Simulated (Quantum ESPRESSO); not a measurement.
# BiClO (P4/nmm): phonons by level of theory

Wanted: the same phonon run on BiClO (P4/nmm) at several levels.

Calculated with Quantum ESPRESSO 7.5; DFT LDA, scalar-relativistic, plane waves, PseudoDojo norm-conserving pseudopotentials.

### Step 1. The starting structure

The structure is tetragonal, space group P4/nmm (No. 129). Conventional cell: a = 3.886 Å, b = 3.886 Å, c = 7.349 Å, α = 90.00°, β = 90.00°, γ = 90.00°. Nearest to Bi lie 4 O at 2.31 Å and 4 Cl at 3.06 Å. Cl has 4 Bi at 3.06 Å nearest. Nearest to O lie 4 Bi at 2.31 Å. Farther neighbours and most contacts between anions are not listed.

### Step 2. A first look

Before anything dear is run, a loose run with smearing shows whether this is a metal and how far the cell is from rest.

Contents of probe.in:

```
&CONTROL
  calculation = 'scf'
  prefix      = 'x'
  outdir      = './tmp'
  pseudo_dir  = './pseudo'
  tprnfor     = .true.
  tstress     = .true.
  verbosity   = 'high'
/
&SYSTEM
  ibrav       = 0
  nat         = 6
  ntyp        = 3
  ecutwfc     = 84.0
  occupations = 'smearing'
  smearing    = 'gaussian'
  degauss     = 0.01
/
&ELECTRONS
  conv_thr         = 1.0d-07
  mixing_beta      = 0.7
  electron_maxstep = 100
/
ATOMIC_SPECIES
 Bi    208.9804  Bi.upf
 Cl     35.4500  Cl.upf
 O      15.9990  O.upf
CELL_PARAMETERS angstrom
     3.885510000    0.000000000    0.000000000
     0.000000000    3.885510000    0.000000000
     0.000000000    0.000000000    7.348900000
ATOMIC_POSITIONS crystal
 Bi     0.500000000   0.000000000   0.329040000
 Bi     0.000000000   0.500000000   0.670960000
 Cl     0.000000000   0.500000000   0.147200000
 Cl     0.500000000   0.000000000   0.852800000
 O      0.000000000   0.000000000   0.500000000
 O      0.500000000   0.500000000   0.500000000
K_POINTS automatic
 6 6 4 0 0 0
```

Started as:

```
$ OMP_NUM_THREADS=1 mpirun -n 8 pw.x -nk 8 -in probe.in > probe.out
```

The log of the run:

```text
[banners, grids, parts of the stress and lines that vanish by symmetry left out]
Program PWSCF v.7.5
     Message from routine setup:
     using ibrav=0 with symmetry is DISCOURAGED, use correct ibrav instead
[...]
kinetic-energy cutoff     =      84.0000  Ry
     charge density cutoff     =     336.0000  Ry
     scf convergence threshold =      1.0E-07
[...]
Exchange-correlation= SLA  PW   NOGX NOGC
                           (   1   4   0   0   0   0   0)
[...]
16 Sym. Ops., with inversion, found ( 8 have fractional translation)
[...]
(     0          1          0      )
                  (     0          0          1      )
[...]
(  0.0000000  1.0000000  0.0000000 )
                  (  0.0000000  0.0000000  1.0000000 )
[...]
(     0         -1          0      )
[...]
number of k points=    30  Gaussian smearing, width (Ry)=  0.0100
[...]
End of self-consistent calculation
[...]
the Fermi energy is     8.2828 ev
!    total energy              =    -459.56332947 Ry
[...]
convergence has been achieved in  10 iterations
[...]
atom    1 type  1   force =     0.00000000    0.00000000    0.00119124
     atom    2 type  1   force =     0.00000000    0.00000000   -0.00119124
     atom    3 type  2   force =     0.00000000    0.00000000    0.00435304
     atom    4 type  2   force =     0.00000000    0.00000000   -0.00435304
     atom    5 type  3   force =     0.00000000    0.00000000    0.00000000
     atom    6 type  3   force =     0.00000000    0.00000000    0.00000000
[...]
Total force =     0.006382     Total SCF correction =     0.000274
[...]
total   stress  (Ry/bohr**3)                   (kbar)     P=      -27.70
[...]
XML data file, charge density, pseudopotentials, collected wavefunctions

   JOB DONE.
```

Wall time 21 s (8 MPI ranks of Arm Neoverse V2, shared host).

Numbers from this step:

```
volume per atom   : 18.49 Å³
pressure          : -2.770 GPa
gap on the k-mesh : 2.543 eV
```

A gap of 2.5 eV opens on this mesh, so the crystal is taken as an insulator; the start stands at -2.8 GPa.

### Step 3. Relaxation

The relaxation runs at a cutoff a fifth above that of the response, since stress converges more slowly with the basis than frequencies do. Forces and stress are brought to rest with tight thresholds.

Contents of relax.in:

```
&CONTROL
  calculation   = 'vc-relax'
  prefix        = 'x'
  outdir        = './tmp'
  pseudo_dir    = './pseudo'
  tprnfor       = .true.
  tstress       = .true.
  forc_conv_thr = 2.0d-05
  etot_conv_thr = 1.0d-07
  nstep         = 40
/
&SYSTEM
  ibrav       = 0
  nat         = 6
  ntyp        = 3
  ecutwfc     = 101
  occupations = 'fixed'
  nbnd        = 30
/
&ELECTRONS
  conv_thr         = 1.0d-11
  mixing_beta      = 0.7
  electron_maxstep = 100
/
&IONS
/
&CELL
  press_conv_thr = 0.2
/
ATOMIC_SPECIES
 Bi    208.9804  Bi.upf
 Cl     35.4500  Cl.upf
 O      15.9990  O.upf
CELL_PARAMETERS angstrom
     3.885510000    0.000000000    0.000000000
     0.000000000    3.885510000    0.000000000
     0.000000000    0.000000000    7.348900000
ATOMIC_POSITIONS crystal
 Bi     0.500000000   0.000000000   0.329040000
 Bi     0.000000000   0.500000000   0.670960000
 Cl     0.000000000   0.500000000   0.147200000
 Cl     0.500000000   0.000000000   0.852800000
 O      0.000000000   0.000000000   0.500000000
 O      0.500000000   0.500000000   0.500000000
K_POINTS automatic
 4 4 2 0 0 0
```

Started as:

```
$ OMP_NUM_THREADS=1 mpirun -n 8 pw.x -nk 8 -in relax.in > relax.out
```

The log of the run:

```text
[banners, grids, parts of the stress and lines that vanish by symmetry left out]
[banner, memory and clock lines left out]
Program PWSCF v.7.5

[...]
kinetic-energy cutoff     =     101.0000  Ry
     charge density cutoff     =     404.0000  Ry
     scf convergence threshold =      1.0E-11
[...]
energy convergence thresh.=      1.0E-07
     force convergence thresh. =      2.0E-05
     press convergence thresh. =      2.0E-01
     Exchange-correlation= SLA  PW   NOGX NOGC
                           (   1   4   0   0   0   0   0)
[...]
16 Sym. Ops., with inversion, found ( 8 have fractional translation)
[...]
number of k points=    12
[...]
End of self-consistent calculation
[...]
highest occupied, lowest unoccupied level (ev):     7.6265   10.1904
!    total energy              =    -459.56289904 Ry
[...]
convergence has been achieved in  15 iterations
[...]
atom    1 type  1   force =     0.00000000    0.00000000    0.00119985
     atom    2 type  1   force =     0.00000000    0.00000000   -0.00119985
     atom    3 type  2   force =     0.00000000    0.00000000    0.00421265
     atom    4 type  2   force =     0.00000000    0.00000000   -0.00421265
     atom    5 type  3   force =     0.00000000    0.00000000    0.00000000
     atom    6 type  3   force =     0.00000000    0.00000000    0.00000000
     Total force =     0.006195     Total SCF correction =     0.000000
[...]
total   stress  (Ry/bohr**3)                   (kbar)     P=      -27.54
[...]
number of bfgs steps    =   0
[...]
CELL_PARAMETERS (angstrom)
[...]
ATOMIC_POSITIONS (crystal)
Bi               0.5000000000        0.0000000000        0.3291263987
Bi               0.0000000000        0.5000000000        0.6708736013
Cl               0.0000000000        0.5000000000        0.1475033431
Cl               0.5000000000        0.0000000000        0.8524966569
[...]
New effective cutoffs (rho, wfc):  408.00  102.00
[...]
End of self-consistent calculation
[...]
highest occupied, lowest unoccupied level (ev):     7.8611   10.4373
!    total energy              =    -459.56437902 Ry
[...]
convergence has been achieved in   9 iterations
[...]
atom    1 type  1   force =     0.00000000    0.00000000   -0.00557024
     atom    2 type  1   force =     0.00000000    0.00000000    0.00557024
     atom    3 type  2   force =     0.00000000    0.00000000    0.00244384
     atom    4 type  2   force =     0.00000000    0.00000000   -0.00244384
     atom    5 type  3   force =     0.00000000    0.00000000    0.00000000
     atom    6 type  3   force =     0.00000000    0.00000000    0.00000000
     Total force =     0.008602     Total SCF correction =     0.000009
[...]
total   stress  (Ry/bohr**3)                   (kbar)     P=      -12.97
[...]
number of bfgs steps    =   1
[...]
CELL_PARAMETERS (angstrom)
[...]
ATOMIC_POSITIONS (crystal)
[...]
New effective cutoffs (rho, wfc):  412.01  103.00
[...]
End of self-consistent calculation
[...]
highest occupied, lowest unoccupied level (ev):     8.0990   10.6949
!    total energy              =    -459.56497544 Ry
[...]
convergence has been achieved in   9 iterations
[...]
atom    1 type  1   force =     0.00000000    0.00000000   -0.00795714
     atom    2 type  1   force =     0.00000000    0.00000000    0.00795714
[...]
total   stress  (Ry/bohr**3)                   (kbar)     P=        0.22
[...]
number of bfgs steps    =  12
[...]
highest occupied, lowest unoccupied level (ev):     8.2716   10.8971
!    total energy              =    -459.56544038 Ry
[...]
convergence has been achieved in   8 iterations
[...]
Total force =     0.000931     Total SCF correction =     0.000004
[...]
total   stress  (Ry/bohr**3)                   (kbar)     P=        0.26
[...]
number of bfgs steps    =  13
[...]
highest occupied, lowest unoccupied level (ev):     8.2747   10.9051
!    total energy              =    -459.56544216 Ry
[...]
convergence has been achieved in   9 iterations
[...]
Total force =     0.000294     Total SCF correction =     0.000001
[...]
total   stress  (Ry/bohr**3)                   (kbar)     P=        0.14
[...]
number of bfgs steps    =  14
[...]
New effective cutoffs (rho, wfc):  423.27  105.86
[...]
highest occupied, lowest unoccupied level (ev):     8.2746   10.9053
!    total energy              =    -459.56544227 Ry
[...]
convergence has been achieved in   8 iterations
[...]
Total force =     0.000082     Total SCF correction =     0.000006
[...]
total   stress  (Ry/bohr**3)                   (kbar)     P=        0.04
[...]
number of bfgs steps    =  15
[...]
CELL_PARAMETERS (angstrom)
[...]
ATOMIC_POSITIONS (crystal)
[...]
New effective cutoffs (rho, wfc):  423.31  105.87
[...]
End of self-consistent calculation
[...]
highest occupied, lowest unoccupied level (ev):     8.2744   10.9051
!    total energy              =    -459.56544228 Ry
[...]
convergence has been achieved in   9 iterations
[...]
atom    5 type  3   force =     0.00000000    0.00000000    0.00000000
     atom    6 type  3   force =     0.00000000    0.00000000    0.00000000
     Total force =     0.000002     Total SCF correction =     0.000000
[...]
total   stress  (Ry/bohr**3)                   (kbar)     P=        0.00
[...]
bfgs converged in  17 scf cycles and  16 bfgs steps
[...]
End of BFGS Geometry Optimization
     Final enthalpy           =    -459.5654422835 Ry
     File ./tmp/x.bfgs deleted, as requested
[...]
CELL_PARAMETERS (angstrom)
[...]
ATOMIC_POSITIONS (crystal)
[...]
O                0.0000000000        0.0000000000        0.5000000000
O                0.5000000000        0.5000000000        0.5000000000
[...]
Final scf calculation at the relaxed structure.
[...]
kinetic-energy cutoff     =     101.0000  Ry
     charge density cutoff     =     404.0000  Ry
     scf convergence threshold =      1.1E-13
[...]
press convergence thresh. =      2.0E-01
     Exchange-correlation= SLA  PW   NOGX NOGC
                           (   1   4   0   0   0   0   0)
[...]
16 Sym. Ops., with inversion, found ( 8 have fractional translation)
[...]
number of k points=    12
[...]
End of self-consistent calculation
[...]
highest occupied, lowest unoccupied level (ev):     8.2744   10.9051
!    total energy              =    -459.56544030 Ry
[...]
convergence has been achieved in  19 iterations
[...]
atom    1 type  1   force =     0.00000000    0.00000000    0.00000075
     atom    2 type  1   force =     0.00000000    0.00000000   -0.00000075
     atom    3 type  2   force =     0.00000000    0.00000000    0.00000103
     atom    4 type  2   force =     0.00000000    0.00000000   -0.00000103
     atom    5 type  3   force =     0.00000000    0.00000000    0.00000000
     atom    6 type  3   force =     0.00000000    0.00000000    0.00000000
     Total force =     0.000002     Total SCF correction =     0.000001
[...]
total   stress  (Ry/bohr**3)                   (kbar)     P=       -0.00
[...]
XML data file, charge density, pseudopotentials, collected wavefunctions
```

Elapsed: 3.5 min, on 8 MPI ranks.

Step by step:

```
step  energy less that of the first step (eV)  largest force (eV/Å)  pressure (GPa)  volume (Å³)
   1                                   0.0000                0.1083           -2.75       110.95
   2                                  -0.0201                0.1432           -1.30       109.40
   3                                  -0.0283                0.2046            0.03       107.87
   4                                  -0.0299                0.1340            0.13       107.58
   5                                  -0.0313                0.0482            0.03       107.36
   6                                  -0.0318                0.0530           -0.04       107.29
   7                                  -0.0323                0.0540           -0.07       107.22
   8                                  -0.0329                0.0581           -0.10       107.10
   9                                  -0.0337                0.0571           -0.10       106.92
  10                                  -0.0343                0.0334           -0.06       106.65
  11                                  -0.0344                0.0242           -0.04       106.63
  12                                  -0.0345                0.0140            0.00       106.62
  13                                  -0.0345                0.0182            0.02       106.61
  14                                  -0.0346                0.0162            0.03       106.59
  15                                  -0.0346                0.0053            0.01       106.57
  16                                  -0.0346                0.0015            0.00       106.57
  17                                  -0.0346                0.0000            0.00       106.57
  18                                  -0.0346                0.0000            0.00       106.57
```

```
conventional cell, symmetrised  before  after  change
                         a (Å)   3.886  3.854  -0.8 %
                         b (Å)   3.886  3.854  -0.8 %
                         c (Å)   7.349  7.174  -2.4 %
              volume (Å³/atom)   18.49  17.76  -3.9 %
```

The atoms that moved most (Å, as changes of fractional coordinates times the final cell):

```
atom     dx     dy      dz  length
 Bi2  0.000  0.000   0.029   0.029
 Bi1  0.000  0.000  -0.029   0.029
 Cl4  0.000  0.000   0.020   0.020
 Cl3  0.000  0.000  -0.020   0.020
```

The last row of the table of steps is pw.x's closing run on a basis chosen anew for the final cell, so its energy can jump.

This step gave:

- volume per atom: 17.76 Å³
- pressure: 0 GPa
- gap on the k-mesh: 2.631 eV

The volume changes by -3.9 % from the cell with which this run began.

### Step 4. Self-consistent run for the response

Perturbation theory inherits every error of the wavefunctions, so the threshold is set near the limit of the arithmetic. With a gap, occupations are fixed, which also allows the response to an electric field.

Contents of scf.in:

```
&CONTROL
  calculation = 'scf'
  prefix      = 'x'
  outdir      = './tmp'
  pseudo_dir  = './pseudo'
  tprnfor     = .true.
  tstress     = .true.
/
&SYSTEM
  ibrav       = 0
  nat         = 6
  ntyp        = 3
  ecutwfc     = 84.0
  occupations = 'fixed'
  nbnd        = 30
/
&ELECTRONS
  conv_thr         = 1.0d-12
  mixing_beta      = 0.7
  electron_maxstep = 100
/
ATOMIC_SPECIES
 Bi    208.9804  Bi.upf
 Cl     35.4500  Cl.upf
 O      15.9990  O.upf
CELL_PARAMETERS angstrom
     3.854289114    0.000000000    0.000000000
     0.000000000    3.854289114    0.000000000
     0.000000000    0.000000000    7.173950413
ATOMIC_POSITIONS crystal
 Bi     0.500000000   0.000000000   0.324963309
 Bi     0.000000000   0.500000000   0.675036691
 Cl     0.000000000   0.500000000   0.144474691
 Cl     0.500000000   0.000000000   0.855525309
 O      0.000000000   0.000000000   0.500000000
 O      0.500000000   0.500000000   0.500000000
K_POINTS automatic
 4 4 2 0 0 0
```

Started as:

```
$ OMP_NUM_THREADS=1 mpirun -n 8 pw.x -nk 8 -in scf.in > scf.out
```

The log of the run:

```text
[banners, grids, parts of the stress and lines that vanish by symmetry left out]
[banner, memory and clock lines left out]
Program PWSCF v.7.5

[...]
kinetic-energy cutoff     =      84.0000  Ry
     charge density cutoff     =     336.0000  Ry
     scf convergence threshold =      1.0E-12
[...]
Exchange-correlation= SLA  PW   NOGX NOGC
                           (   1   4   0   0   0   0   0)
[...]
16 Sym. Ops., with inversion, found ( 8 have fractional translation)
[...]
number of k points=    12
[...]
End of self-consistent calculation
[...]
highest occupied, lowest unoccupied level (ev):     8.2744   10.9051
!    total energy              =    -459.56540092 Ry
[...]
convergence has been achieved in  16 iterations
[...]
atom    1 type  1   force =     0.00000000    0.00000000    0.00000041
     atom    2 type  1   force =     0.00000000    0.00000000   -0.00000041
     atom    3 type  2   force =     0.00000000    0.00000000    0.00000071
     atom    4 type  2   force =     0.00000000    0.00000000   -0.00000071
     atom    5 type  3   force =     0.00000000    0.00000000    0.00000000
     atom    6 type  3   force =     0.00000000    0.00000000    0.00000000
     Total force =     0.000001     Total SCF correction =     0.000002
[...]
total   stress  (Ry/bohr**3)                   (kbar)     P=       -0.14
[...]
XML data file, charge density, pseudopotentials, collected wavefunctions
```

It took 15 s on 8 MPI ranks; 2 min of CPU time.

This step gave:

```
pressure : -0.01400 GPa
```

The cell stands at -0.014 GPa, close enough for phonons.

[end of part 1 of 6]

[Host names and launcher messages were left out of these logs when they were recorded.]

[Logs are printed without paths, hosts, clocks, repeated set-up lines and the standing remarks that a program may print on its own settings, such as how far it seeks lower states.]

[Hosts, paths, dates, database ids (printed as entryN), source tags and the programs' standing remarks are cut or masked in the printed files.]
